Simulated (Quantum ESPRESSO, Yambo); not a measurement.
# Quasiparticle gap of Mg2Ge (Fm-3m) in Yambo, part 3 of 3

How does a plane-wave GW calculation on Mg2Ge (Fm-3m) run from the first input to the gap?

Quantum ESPRESSO 7.5 and Yambo 5.3.0; PBE and many-body steps on it, plane waves. Known limits of the many-body steps: not at the basis limit; no spin-orbit coupling; coarse k mesh.

So far. Step 3 (Bands along the symmetry lines): The gap is 0.135 eV, as in the run before at this level. Step 4 (Empty states on the mesh, 4×4×4 mesh, 116 bands): On this mesh the gap is 0.135 eV.

The database entry behind the starting cell differs from later determinations by our own check (0.1 to 0.3 % short, probably kX units), so it need not match the best structure at ambient conditions.

## 6. Screening and self-energy, 4×4×4 mesh, 116 bands, screening to 149.7 eV

Now the one-shot GW correction: screening in the RPA, then the self-energy of the levels asked for.

This step: G0W0 on PBE, plane waves, norm-conserving pseudopotentials.

The input, gw1.in:

```
HF_and_locXC
gw0
dyson
ppa
em1d
rim_cut
RandQpts= 1000000
RandGvec= 1 RL
EXXRLvcs= 116 Ry
VXCRLvcs= 464 Ry
Chimod= "HARTREE"
% BndsRnXp
 1 | 116 |
%
NGsBlkXp= 11 Ry
% LongDrXp
 1 | 1 | 1 |
%
% GbndRnge
 1 | 116 |
%
DysSolver= "n"
ExtendOut
PPAPntXp= 27.21138 eV
% QPkrange
 1 | 1 | 20 | 23 |
 7 | 7 | 20 | 23 |
%
```

Started as:

```sh
OMP_NUM_THREADS=1 mpirun -n 4 yambo -F gw1.in -J gw1 -C gw1 > gw1.log
```

Log:

```text
 Yambo, version 5.3.0

 [02] CORE Variables Setup
 =========================

  [... cell, symmetries and grids as in the set-up ...]

  [02.05] Energies & Occupations
  ==============================

  [X] === General ===
  [X] Electronic Temperature                        :  0.000000  0.000000 [eV K]
  [X] Bosonic    Temperature                        :  0.000000  0.000000 [eV K]
  [X] Finite Temperature mode                       : no
  [X] El. density                                   :  0.64752E+24 [cm-3]
  [X] Fermi Level                                   :  7.521219 [eV]

  [X] === Gaps and Widths ===
  [X] Conduction Band Min                           :  0.134711 [eV]
  [X] Valence Band Max                              :  0.000000 [eV]
  [X] Filled Bands                                  :  21
  [X] Empty Bands                                   :   22  116
  [X] Direct Gap                                    :  1.045468 [eV]
  [X] Direct Gap localized at k                     :  1
  [X] Indirect Gap                                  :  0.134711 [eV]
  [X] Indirect Gap between kpts                     :   1   7
  [X] Last valence band width                       :  2.717375 [eV]
  [X] 1st conduction band width                     :  2.645847 [eV]

 [03] Transferred momenta grid and indexing
 ==========================================

 IBZ Q-points                                      :   8
 BZ  Q-points                                      :   64

 K/Q-points units:
 rlu = crystal or reduced units; cc = cartesian coordinates; iku = interal k-units

 Q [1]          [rlu]:  0.000000  0.000000  0.000000
 Q [2]          [rlu]: -0.35706E-16 -0.79505E-17  0.25000
 Q [3]          [rlu]:  0.15901E-16  0.15901E-16 -0.50000
 Q [4]          [rlu]: -0.10433E-16  0.25000      0.25000
 Q [5]          [rlu]: -0.12489E-16  0.25000      0.50000
 Q [6]          [rlu]:  0.13632E-16  0.25000     -0.25000
 Q [7]          [rlu]:  0.20865E-16 -0.50000     -0.50000
 Q [8]          [rlu]:  0.250000 -0.500000 -0.250000

 [04] Coloumb potential Random Integration (RIM)
 ===============================================

  [04.01] RIM initialization
  ==========================

  * Diagonal components only detected *

  8 x (sBL volume)        :  0.070837 [a.u.]
  sBZ random points       :  1000000
  Points outside the sBZ  :   7968281
  RL volume               :  0.566695 [a.u.]
  Integrated volume       :  0.568951 [a.u.]

  [04.02] RIM integrals
  =====================

  Gamma point sphere radius             :  0.075053 [a.u.]
  Points outside the sphere             :   800476
  [Int_sBZ(q=0) 1/q^2]*(Vol_sBZ)^(-1/3) =:  7.776341
                                 should be <:  7.795600

  Summary of Coulomb integrals for non-metallic bands |Q|[au] RIM/Bare

  Q [1] 0.100000E-4 0.997530 * Q [2] 0.225734 1.069186
  Q [4] 0.260655 1.068537 * Q [6] 0.368622 1.029949
  Q [5] 0.432248 1.023412 * Q [3] 0.451468 1.020404
  Q [7] 0.521311 1.016961 * Q [8] 0.582843 1.014075

 [05] Dipoles
 ============

  [05.01] Setup: observables and procedures
  =========================================

 [06] Dynamic Dielectric Matrix (PPA)
 ====================================

 [WR./gw1//ndb.pp]---------------------------------------------------------------
  Brillouin Zone Q/K grids (IBZ/BZ)                :    8   64    8   64
  RL vectors                                       :  10849 [WF]
  Coulomb cutoff potential                         : none
  Electronic Temperature                           :  0.000000 [K]
  Bosonic    Temperature                           :  0.000000 [K]
  PPA    diel. fun.  energies                      : Perdew, Burke & Ernzerhof(X)+Perdew, Burke & Ernzerhof(C)
  wavefunctions                                    : Perdew, Burke & Ernzerhof(X)+Perdew, Burke & Ernzerhof(C)
  Global Gauge                                     : length
  X matrix size                                    :  307
  X band range                                     :    1  116
  X e/h energy range                               : -1.000000 -1.000000 [eV]
  X Time ordering                                  : R
  X Hxc Kernel                                     : HARTREE
  X Drude frequency                                :  0.000000  0.000000
  X poles                                          :  100.0000 [o/o]
  RL vectors in the sum                            :  10849
  [r,Vnl] included                                 : yes
  Field direction                                  :  0.577350E-5  0.577350E-5  0.577350E-5
  BZ energy Double Grid                            : no
  BZ energy DbGd points                            : 0
  BZ Q point size factor                           : -1.000000
  X Optical Averaged directions                    : none

 [07] Local Exchange-Correlation + Non-Local Fock
 ================================================

 [VXC] Plane waves :   74129
 [EXS] Plane waves :   9305

 QP @ state[ 1 ] K range:  1  1
 QP @ state[ 1 ] b range:  20  23
 QP @ state[ 2 ] K range:   7   7
 QP @ state[ 2 ] b range:  20  23

 [xc] Functional : Perdew, Burke & Ernzerhof(X)+Perdew, Burke & Ernzerhof(C)
 [xc] LIBXC used to calculate xc functional
  PP Number of Atomic Species                      :  2
  NLCC RL compoments                               :   74129
  PP Number of Atomic Species                      :  2
  NLCC RL compoments                               :   74129

 [xc] E_xc :  -39.00945 [Ha]
      E_xc :  -78.01889 [Ry]

  Local XC kind (lXC) : Perdew, Burke & Ernzerhof(X)+Perdew, Burke & Ernzerhof(C)
  Non-Local XC kind (nlXC) : Hartree-Fock

  Corrections @ K [1] :  [eV]
 <20|nlXC|20> = -12.52077  0.99060E-17 <20|lXC|20> = -11.37913  0.11695E-16
 <21|nlXC|21> = -12.52084  0.13777E-16 <21|lXC|21> = -11.37913  0.22887E-18
 <22|nlXC|22> = -7.403097  0.64734E-17 <22|lXC|22> = -11.24700 -0.24052E-18
 <23|nlXC|23> = -5.742953 -0.55999E-17 <23|lXC|23> = -9.833189 -0.47194E-16

  Corrections @ K [7] :  [eV]
 <20|nlXC|20> = -12.55217  0.47556E-17 <20|lXC|20> = -10.54796 -0.10973E-20
 <21|nlXC|21> = -12.55219  0.78982E-17 <21|lXC|21> = -10.54796  0.70809E-16
 <22|nlXC|22> = -4.872868 -0.53656E-17 <22|lXC|22> = -8.133528 -0.47184E-16
 <23|nlXC|23> = -6.268955 -0.59516E-17 <23|lXC|23> = -9.742902 -0.11805E-16

 [08] Dyson equation: Newton solver
 ==================================

  [08.01] G0W0 (W PPA)
  ====================

  [  GW  ] Bands range     :    1  116
  [GW/PPA] G damping       :  0.100000 [eV]

  QP @ state[ 1 ] K range:  1  1
  QP @ state[ 1 ] b range:  20  23
  QP @ state[ 2 ] K range:   7   7
  QP @ state[ 2 ] b range:  20  23

   Sc/G bands                                       :    1  116
   Sc/G damping                                     :  0.100000 ev
   Sc bands terminator                              : no
   Sx RL components                                 :   9305

   QP @ state[ 1 ] K range                          :  1  1
   QP @ state[ 1 ] b range                          :  20  23
   QP @ state[ 2 ] K range                          :   7   7
   QP @ state[ 2 ] b range                          :  20  23
   GF energies kind                                 : Perdew, Burke & Ernzerhof(X)+Perdew, Burke & Ernzerhof(C)
   GF WF`s kind                                     : Perdew, Burke & Ernzerhof(X)+Perdew, Burke & Ernzerhof(C)
   Xs energies kind                                 : Perdew, Burke & Ernzerhof(X)+Perdew, Burke & Ernzerhof(C)
   Xs WF`s kind                                     : Perdew, Burke & Ernzerhof(X)+Perdew, Burke & Ernzerhof(C)

 [11] Game Over & Game summary
```

This step gave:

| Property | Result |
| --- | --- |
| G0W0 gap on the points computed | 0.4303 eV |
| starting gap on the mesh | 0.1347 eV |
| k of the valence top | 0, 0, 0 |
| k of the conduction bottom | 0, -0.5, -0.5 |
| least direct G0W0 gap on the computed points | 1.615 eV |
| Z at the valence top | 0.7763 |
| Z at the conduction bottom | 0.7885 |

The gap on the mesh goes from 0.13 eV to 0.43 eV, a correction of +0.30 eV.

Limits: finite bands, cutoff and mesh; no spin-orbit coupling; coarse k mesh. v1 is the top filled band, c1 the lowest empty one. The levels before and after the correction (eV, zero at the valence-band top of each column):

|  | conduction bottom | valence top |
| --- | --- | --- |
| Kohn-Sham | 0.13 | 0.00 |
| G0W0 | 0.43 | 0.00 |

|  | level | energy (eV) |
| --- | --- | --- |
| Kohn-Sham | Γ v2-v1 | 0.000 |
| Kohn-Sham | Γ c1 | 1.045 |
| Kohn-Sham | Γ c2 | 2.810 |
| Kohn-Sham | (0 -0.5 -0.5) v2-v1 | -2.022 |
| Kohn-Sham | (0 -0.5 -0.5) c1 | 0.135 |
| Kohn-Sham | (0 -0.5 -0.5) c2 | 0.543 |
| G0W0 | Γ v2-v1 | 0.000 |
| G0W0 | Γ c1 | 1.615 |
| G0W0 | Γ c2 | 3.334 |
| G0W0 | (0 -0.5 -0.5) v2-v1 | -2.125 |
| G0W0 | (0 -0.5 -0.5) c1 | 0.430 |
| G0W0 | (0 -0.5 -0.5) c2 | 0.959 |

## 7. Where the time went

Times are wall times on the hardware named with each run, good to a factor of about two.

| step | time | memory (GiB) |
| --- | --- | --- |
| ground state | 13 s | 0.45 |
| bands along the symmetry lines | 9.4 s | 0.35 |
| empty states on the mesh | 13 s | 0.62 |

## 8. What came out

| Item | Value |
| --- | --- |
| PBE gap | 0.13 eV, indirect |
| G0W0 gap on the mesh | 0.43 eV |
| GW settings | 4×4×4 mesh, 116 bands, screening to 149.7 eV, Godby-Needs plasmon pole |
| known limits | not at the basis limit; no spin-orbit coupling; coarse k mesh |

**Reading.** G0W0 moves the gap on the mesh from 0.13 eV to 0.43 eV (+0.30 eV), with Z of 0.78 and 0.79 at the edges. Only 2 of the mesh's irreducible points were corrected, so a valley elsewhere could overtake. The dearest step here is «screening and self-energy». Bands and cutoff are finite, so the gap is not at the basis limit. The miss can reach some tenths of an eV and take either sign; the mesh is an error of its own. In the G0W0 run levels were corrected at 2 k points alone, so a gap called «on the mesh» is the least over those, and an edge elsewhere would be missed. The 4×4×4 mesh is coarse for this cell, which bears on the long-range parts of exchange and screening. The many-body steps are scalar-relativistic: spin-orbit coupling is not in them.

[Paths, hosts, dates, memory and timing lines, banners, echoed tables and standing remarks are left out of the program output.]

[Logs are printed without paths, hosts, clocks, repeated set-up lines and the standing remarks that a program may print on its own settings, such as how far it seeks lower states.]

[Runs of the session that timed out or met a known fault of the program may be left out.]

[Hosts, paths, dates, database ids (printed as entryN), source tags and the programs' standing remarks are cut or masked in the printed files.]
